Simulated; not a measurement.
# The valence band of CeO2 as photoemission sees it, part 2 of 5

Wanted: projected DOS of CeO2, weighted into photoemission and X-ray emission spectra, at several levels of theory.

What experiments report for this system:
- Band energy, valence band edge position from XPS valence band spectrum, before conversion to hydrogen electrode scale: 2.75 eV (XPS valence band spectrum; pure sol-gel CeO2 powder; XPS valence band edge of a sol-gel powder; depends on energy reference and Fermi level position; paper converts it to 2.61 eV versus SHE). “Investigation on the Structural and Photocatalytic Performance of Oxygen-Vacancy-Enriched SnO2-CeO2 Heterostructures”, 2023, pmc:10607804.
- Spin–orbit splitting, Ce3+ 4f 2F5/2 to 2F7/2 electronic transition: 2127 cm⁻¹ (infrared absorption; Ce3+ in reduced ceria, literature band position; literature value from the introduction; Ce3+ defects in reduced ceria, so the transition includes crystal-field effects, not pure spin-orbit splitting). Quoted in “MOF-Derived CeO2 and CeZrOx Solid Solutions: Exploring Ce Reduction through FTIR and NEXAFS Spectroscopy”, 2023, pmc:9865843.
- Band energy, valence band maximum relative to vacuum level: -8.74 eV (UPS, He I 21.2 eV; synthesised powder; UPS cutoff and edge extrapolation on powder; depends on surface condition and dipole). “Observation of Fast Low‐Temperature Oxygen Ion Conduction in CeO2/β"‐Al2O3 Heterostructure”, 2024, pmc:11425223.

DFT, PBE, plane-wave PAW, default files, scalar-relativistic (the session's first sound run).

So far: Set-up; Self-consistent run, DOS and bands.

In doubt: the elements are of a kind flagged for part-filled d or f shells, though by formal charges that shell is empty here, so the flag may not apply; the elements are of a kind flagged for part-filled d or f shells, though by formal charges that shell is empty here, so the flag may not apply.

## (2) Self-consistent run, DOS and bands (continued)

Shapes are the site's partial DOS without matrix elements, which overweights lines from ligand s bands. The intensity, O K by emission energy less the core level's binding energy, zero at the valence-band maximum; read off at these points:

emission energy less the core level's binding energy (eV), intensity, O K (% of the unpolarised maximum) and a bar:
```
    -32.0        1.6 
    -30.0        0.0 
    -28.0        0.0 
    -26.0        0.0 
    -24.0        0.0 
    -22.0        0.0 
    -20.0        0.0 
    -18.0        1.0 
    -16.0        0.6 
    -14.0        1.8 #
    -12.0        0.6 
    -10.0        0.1 
     -8.0        0.2 
     -6.0        0.5 
     -4.0       10.2 ###
     -2.0       74.8 ######################
     -0.8       99.9 ##############################
      0.0       47.7 ##############
```

Window up to 6.6 eV. Shell moments, by row:

| element | shell | occupied states an atom | centre of occupied part (eV) | rms width of occupied part (eV) | centre up to the window's top (eV) | rms width up to the window's top (eV) |
| --- | --- | --- | --- | --- | --- | --- |
| Ce | 5s | 1.832 | -32.2 | 0.06454 | -32.2 | 0.06454 |
| Ce | 6s | 0.4218 | -13.41 | 10.09 | -12.84 | 10.4 |
| Ce | 5p | 5.652 | -14.9 | 1.803 | -14.9 | 1.803 |
| Ce | 6p | 0.2976 | -1.557 | 0.9228 | -1.231 | 1.533 |
| Ce | 5d | 1.901 | -6.66 | 7.295 | -0.5004 | 8.303 |
| Ce | 4f | 0.9998 | -1.555 | 2.683 | 2.156 | 1.294 |
| O | 2s | 1.688 | -15.71 | 2.971 | -15.36 | 3.905 |
| O | 2p | 4.737 | -2.22 | 3.439 | -1.553 | 3.788 |

Shapes are the site's partial DOS without matrix elements, which overweights lines from ligand s bands. Emission peaks, by row:

| line | energy (eV) | height (%) |
| --- | --- | --- |
| O K | -0.8123 | 100 |

The broadened DOS, unweighted empty DOS by E, zero at the valence-band maximum; read off at these points:

E (eV), broadened DOS, unweighted empty DOS (states/eV/cell) and a bar:
```
    -0.94        0.0 
    -0.74        0.0 
    -0.54        0.0 
    -0.34        0.0 
    -0.14        0.0 
    -0.04        0.0 
     0.16        0.0 
     0.36        0.0 
     0.56        0.0 
     0.76        0.0 
     0.96        0.0 
     1.16        0.0 
     1.36        0.0 
     1.56        0.2 
     1.66        0.7 #
     1.86        3.9 #######
     2.06       10.4 ####################
     2.26       15.2 #############################
     2.36       15.6 ##############################
     2.46       14.7 ############################
     2.66       11.3 ######################
     2.86        7.4 ##############
     3.06        4.1 ########
     3.26        1.8 ###
     3.46        0.5 #
     3.56        0.2 
     3.76        0.0 
     3.96        0.0 
     4.16        0.0 
     4.36        0.0 
     4.56        0.0 
     4.76        0.0 
     4.96        0.0 
     5.16        0.0 
     5.26        0.0 
     5.46        0.0 
     5.66        0.2 
     5.86        0.7 #
     6.06        1.7 ###
```

Recipe: projected DOS times atomic cross section and asymmetry factor (unpolarised light, 60° from the beam), occupied states only, Fermi edge at 300 K, a Lorentzian width of 0.05 eV growing by 0 eV per eV of binding energy, and a resolution of 0.1 eV. Curves are cut 10 eV under the photon energy, above any shell that the free atom's threshold puts out of reach, or at the lower edge of the window: 10.9 eV at 21.2 eV, 30.8 eV at 40.8 eV, 33.9 eV at 250 eV, 33.9 eV at 1486.7 eV and 33.9 eV at 5950 eV. Matrix elements of the solid and inelastic losses aren't modelled, nor non-dipole terms, which matter above 3 keV.

Share of each shell in the spectrum's area (%), by photon energy:

| shell | 21.2 eV | 40.8 eV | 250 eV | 1486.7 eV | 5950 eV |
| --- | --- | --- | --- | --- | --- |
| Ce 5s | 0.0 | 0.0 | 5.9 | 16.7 | 27.7 |
| Ce 5p | 0.0 | 16.3 | 13.3 | 49.8 | 60.4 |
| Ce 5d | 16.4 | 4.4 | 2.2 | 6.9 | 2.8 |
| Ce 4f | 0.7 | 3.9 | 27.8 | 5.6 | 0.4 |
| O 2s | 0.0 | 6.5 | 25.0 | 17.5 | 7.5 |
| O 2p | 82.9 | 68.9 | 25.7 | 3.0 | 0.3 |

At this lattice the functional leaves a pressure of 5.9 GPa, which widens the bands against the functional's own equilibrium. The starting moments died away, so the state found is non-magnetic.

## (3) With spin–orbit coupling

This step: DFT, PBE, plane-wave PAW, default files, with spin-orbit coupling.

Spin–orbit coupling splits and shifts levels of heavy atoms, so the bands are solved again with spinors.

Input file input.yaml:

```yaml
crystal:
  lattice:
    - [0.0, 2.70365, 2.70365]
    - [2.70365, 0.0, 2.70365]
    - [2.70365, 2.70365, 0.0]
  atoms:
    - { symbol: Ce, position: [0.0, 0.0, 0.0], spin: 1.0, spin_axis: [0, 0, 1] }
    - { symbol: O, position: [0.75, 0.75, 0.75] }
    - { symbol: O, position: [0.25, 0.25, 0.25] }
magnetization:
  noncollinear: true
  spin_orbit: true
kpoints:
  mp_grid: { grid: [8, 8, 8] }
  band_path:
    path:
      - [[0.0, 0.0, 0.0], [0.5, 0.0, 0.5], [0.625, 0.25, 0.625]]
      - [[0.375, 0.375, 0.75], [0.0, 0.0, 0.0], [0.5, 0.5, 0.5], [0.5, 0.25, 0.75], [0.5, 0.0, 0.5]]
    npoints: 15
scf:
  occupations: { method: fermi_dirac, width: 0.02 }
  n_extra_bands: 20
hamiltonian:
  xc: pbe
  pseudopotentials: { kind: paw_fr }
output:
  forces: true
  stress: true
  dos:
    projected: true
    de: 0.05
    e_range: [-36, 12]
    nscf_kmesh: { grid: [14, 14, 14] }
    method: { smearing: { sigma: 0.08, scheme: gaussian } }
  fatbands: true
```

Launch:

```sh
> dft run input.yaml --threads 2 --pin off --max-ram 4096MiB --backend cpu --events-out ev --progress --plain --runs-dir out
```

Numbers of over 12 decimals in the logs are rounded to 6 here.

What it wrote:

```text
Warning: output.stress: scf.convergence.dr2_threshold = 1e-7 eV (the SCF's general default) is looser than the 3e-10 eV advised for a printed stress (1e-10 eV for each atom of the cell: 3). What an SCF threshold leaves in a stress goes as its square root, and in the free energy as the threshold itself, and one threshold admits the most on a small cell: [figures from the program's tests cut] Set scf.convergence.dr2_threshold to 3e-10 eV or tighter. The threshold is an SCF's pass mark: one that does not reach it within its budget of iterations ends unconverged, or closes short of it on a stop that the run arms, and scf.convergence.dr2_threshold's page says what that costs each kind of run
[...]
Crystal: 3 atoms, lattice volume = 39.526 Å³
Basis set: ecut = 420 eV, 749 PW (Γ), exchange–correlation on 54×54×54 points (8 copies of the dense FFT grid, shifted against one another)
Bands: 44, of which v1, the nominal top of the filled ones, is band 24 counted from 1 (23 counted from 0)
Symmetry: 8 space group operations + 8 with time reversal
[...]
k-points: 59 of 512 (time reversal used)
Projection manifold: j_resolved (fully-relativistic pseudo-atomic orbitals)
[...]
Starting moments: Σ|m| = 1 μB on 1 of 3 sites
[...]
SCF iter   1: F=—  HF=-7724.628253 eV  |F-HF|=—  |Δ(HF+E_count)|=         —  Δρ=2.08e-1  dr2=9.79e0  dr2_m=2.20e-1  ethr=3.10e-3  |M|=1.81e-4 ∫|m|=9.69e-2 μB  |m|>n=0.0e0 m-floor=0.0e0 τ_xc=0.0e0 mc-row=0.0e0  β_m=0.30  ⟨swp⟩=6.0  Hψ=12475  notcnv=0  defer=37
[...]
SCF iter   9: F=—  HF=-7721.713772 eV  |F-HF|=—  |Δ(HF+E_count)|=   2.37e-3  Δρ=3.79e-3  dr2=4.59e-5  dr2_m=1.30e-3  ethr=9.35e-5  |M|=1.35e-6 ∫|m|=3.28e-2 μB  |m|>n=0.0e0 m-floor=0.0e0 τ_xc=9.6e-6 mc-row=0.0e0  β_m=0.30  ⟨swp⟩=3.6  Hψ=3184  notcnv=0  defer=747
[...]
spin-set hold released at iteration 9 (site moments contracting): the magnetisation degrees of freedom join the quasi-Newton model from the next iteration; the mixer history was flushed
SCF iter  10: F=—  HF=-7721.714127 eV  |F-HF|=—  |Δ(HF+E_count)|=   3.55e-4  Δρ=2.91e-3  dr2=2.12e-5  dr2_m=7.66e-4  ethr=1.91e-7  |M|=6.39e-6 ∫|m|=2.66e-2 μB  |m|>n=0.0e0 m-floor=0.0e0 τ_xc=5.7e-6 mc-row=0.0e0  β_m=0.65  ⟨swp⟩=2.2  Hψ=4173  notcnv=0  defer=747
[...]
SCF iter  17: F=-7721.714898 eV  HF=-7721.714898 eV  |F-HF|=3.64e-12  |Δ(HF+E_count)|=  1.36e-10  Δρ=1.79e-7  dr2=1.75e-12  dr2_m=2.92e-12  ethr=5.05e-12  |M|=4.34e-9 ∫|m|=1.56e-6 μB  |m|>n=0.0e0 m-floor=0.0e0 τ_xc=1.1e-14 mc-row=0.0e0  ⟨swp⟩=2.6  Hψ=4432  notcnv=0
[...]
SCF 1 converged in 17 iterations: F = -7721.714898 eV  dr2 = 1.75e-12
[...]
NSCF: frozen V_eff on 92 k-points
[...]
SCF converged after 17 iterations
Magnetization: |M| = 0.0000 μB,  M = (+0.0000, +0.0000, -0.0000) μB
Absolute magnetization: 0.0000 μB (∫|m|, with the PAW one-centre terms)
  site 0: m = (+0.0000, +0.0000, +0.0000) μB, |m| = 0.0000 μB  (R = 0.97 Å)
  site 1: m = (+0.0000, +0.0000, -0.0000) μB, |m| = 0.0000 μB  (R = 0.97 Å)
  site 2: m = (-0.0000, -0.0000, -0.0000) μB, |m| = 0.0000 μB  (R = 0.97 Å)
Free energy (F): -7721.714898 eV
[...]
Internal energy: -7721.714898 eV  (E = F + TS)
E sigma→0 (E₀):  -7721.714898 eV
Fermi energy:    12.196465 eV
[...]
--- Stress (GPa, compression-positive) ---
        5.784146       0.000000       0.000000
        0.000000       5.784146       0.000000
       -0.000000       0.000000       5.784146
  P = ⅓ Tr σ = 5.7841 GPa (57.841 kbar)
--- Band table (eV; the first three rows and the last of 59) ---
  k-point 0: bands = [... 20 lower, 10.6452, 10.6452, 10.6452, 10.6452, 13.4651, 13.4651, 13.5855, 13.5855, ... 16 higher]
  k-point 1: bands = [... 20 lower, 10.5559, 10.5559, 10.5929, 10.5929, 13.4600, 13.4600, 13.5605, 13.5605, ... 16 higher]
  k-point 2: bands = [... 20 lower, 10.4287, 10.4287, 10.5051, 10.5051, 13.4088, 13.4088, 13.5284, 13.5284, ... 16 higher]
  k-point 58: bands = [... 20 lower, 10.4473, 10.4474, 10.6157, 10.6157, 13.1779, 13.1779, 13.3741, 13.3741, ... 16 higher]
```

Elapsed: 77 s, on 2 threads of Arm Neoverse V2, shared host; peak memory 0.66 GiB.

Numbers from this step:

| Property | Result |
| --- | --- |
| free energy | -7721.7149 eV |
| Fermi energy | 12.20 eV |
| symmetry operations | 8 |
| pressure | 5.784 GPa |
| gap on the k-mesh | 1.910 eV |
| gap on the path | 1.900 eV |
| least direct gap on the path | 2.002 eV |
| valence top on path | 0.0096 eV |

Electronic bands along the path, in eV, zero at the valence-band maximum; v1 is the highest filled band, c1 the lowest empty one:

| point | v4 | v3 | v2 | v1 | c1 | c2 | c3 | c4 |
| --- | --- | --- | --- | --- | --- | --- | --- | --- |
| Γ | -0.60 | -0.60 | -0.60 | -0.60 | 2.22 | 2.22 | 2.34 | 2.34 |
| 0.47 of the way | -0.35 | -0.35 | -0.26 | -0.26 | 2.15 | 2.15 | 2.23 | 2.23 |
| X | -0.80 | -0.80 | -0.63 | -0.63 | 1.93 | 1.93 | 2.12 | 2.12 |
| 0.47 of the way | -0.71 | -0.71 | -0.63 | -0.63 | 1.95 | 1.95 | 2.15 | 2.15 |
| U | -0.77 | -0.77 | -0.32 | -0.32 | 1.96 | 1.96 | 2.18 | 2.18 |
| jump to K | -0.77 | -0.77 | -0.32 | -0.32 | 1.96 | 1.96 | 2.18 | 2.18 |
| 0.47 of the way | -1.21 | -1.21 | -0.11 | -0.11 | 2.11 | 2.11 | 2.22 | 2.22 |
| Γ | -0.60 | -0.60 | -0.60 | -0.60 | 2.22 | 2.22 | 2.34 | 2.34 |
| 0.47 of the way | -0.81 | -0.81 | -0.73 | -0.73 | 2.17 | 2.17 | 2.28 | 2.28 |
| L | -0.84 | -0.84 | -0.72 | -0.72 | 1.91 | 1.91 | 2.20 | 2.20 |
| 0.53 of the way | -0.88 | -0.88 | -0.21 | -0.21 | 1.96 | 1.96 | 2.19 | 2.19 |
| W | -0.75 | -0.75 | -0.69 | -0.69 | 1.96 | 1.96 | 2.16 | 2.16 |
| 0.47 of the way | -0.79 | -0.79 | -0.66 | -0.66 | 1.96 | 1.96 | 2.17 | 2.17 |
| X | -0.80 | -0.80 | -0.63 | -0.63 | 1.93 | 1.93 | 2.12 | 2.12 |

Of the projections kept (Ce p, Ce d, Ce f, O s, O p, not projected), the largest for each band there; the rest of the weight can lie on other orbitals:

| point | v4 | v3 | v2 | v1 | c1 | c2 | c3 | c4 |
| --- | --- | --- | --- | --- | --- | --- | --- | --- |
| Γ | O p 0.72 | O p 0.72 | O p 0.72 | O p 0.72 | Ce f 0.99 | Ce f 0.99 | Ce f 0.98 | Ce f 0.98 |
| X | O p 0.86 | O p 0.86 | O p 0.74 | O p 0.74 | Ce f 1.00 | Ce f 1.00 | Ce f 0.99 | Ce f 0.99 |
| U | O p 0.76 | O p 0.76 | O p 0.89 | O p 0.89 | Ce f 0.98 | Ce f 0.98 | Ce f 0.96 | Ce f 0.96 |
| K | O p 0.76 | O p 0.76 | O p 0.89 | O p 0.89 | Ce f 0.98 | Ce f 0.98 | Ce f 0.96 | Ce f 0.96 |
| Γ | O p 0.72 | O p 0.72 | O p 0.72 | O p 0.72 | Ce f 0.99 | Ce f 0.99 | Ce f 0.98 | Ce f 0.98 |
| L | O p 0.78 | O p 0.78 | O p 0.75 | O p 0.75 | Ce f 0.99 | Ce f 0.99 | Ce f 0.98 | Ce f 0.98 |

Side by side:

| quantity | this run | base run | difference |
| --- | --- | --- | --- |
| gap on the path (eV) | 1.9002 | 1.9828 | -0.0826 |
| least direct gap on the path (eV) | 2.0022 | 2.071 | -0.0688 |
| gap on the k-mesh (eV) | 1.9099 | 1.9918 | -0.0820 |

One result that differs is the gap on the path, 1.90 eV against 1.98 eV.

At this level the gap is 1.90 eV on the path. No moment survives the cycle: this start ends non-magnetic.

(Continued in part 3 of 5.)

[Logs are printed without paths, hosts, clocks, repeated set-up lines and the standing remarks that a program may print on its own settings, such as how far it seeks lower states.]

[Hosts, paths, dates, database ids (printed as entryN), source tags and the programs' standing remarks are cut or masked in the printed files.]

[Maps of the electrostatic potential energy from the program leave out the sawtooth potential of an applied field or a dipole correction, so their vacuum need not be flat; work functions include it.]

[Peak lists hold at most the 14 tallest peaks of each spectrum; further lines can be left out.]
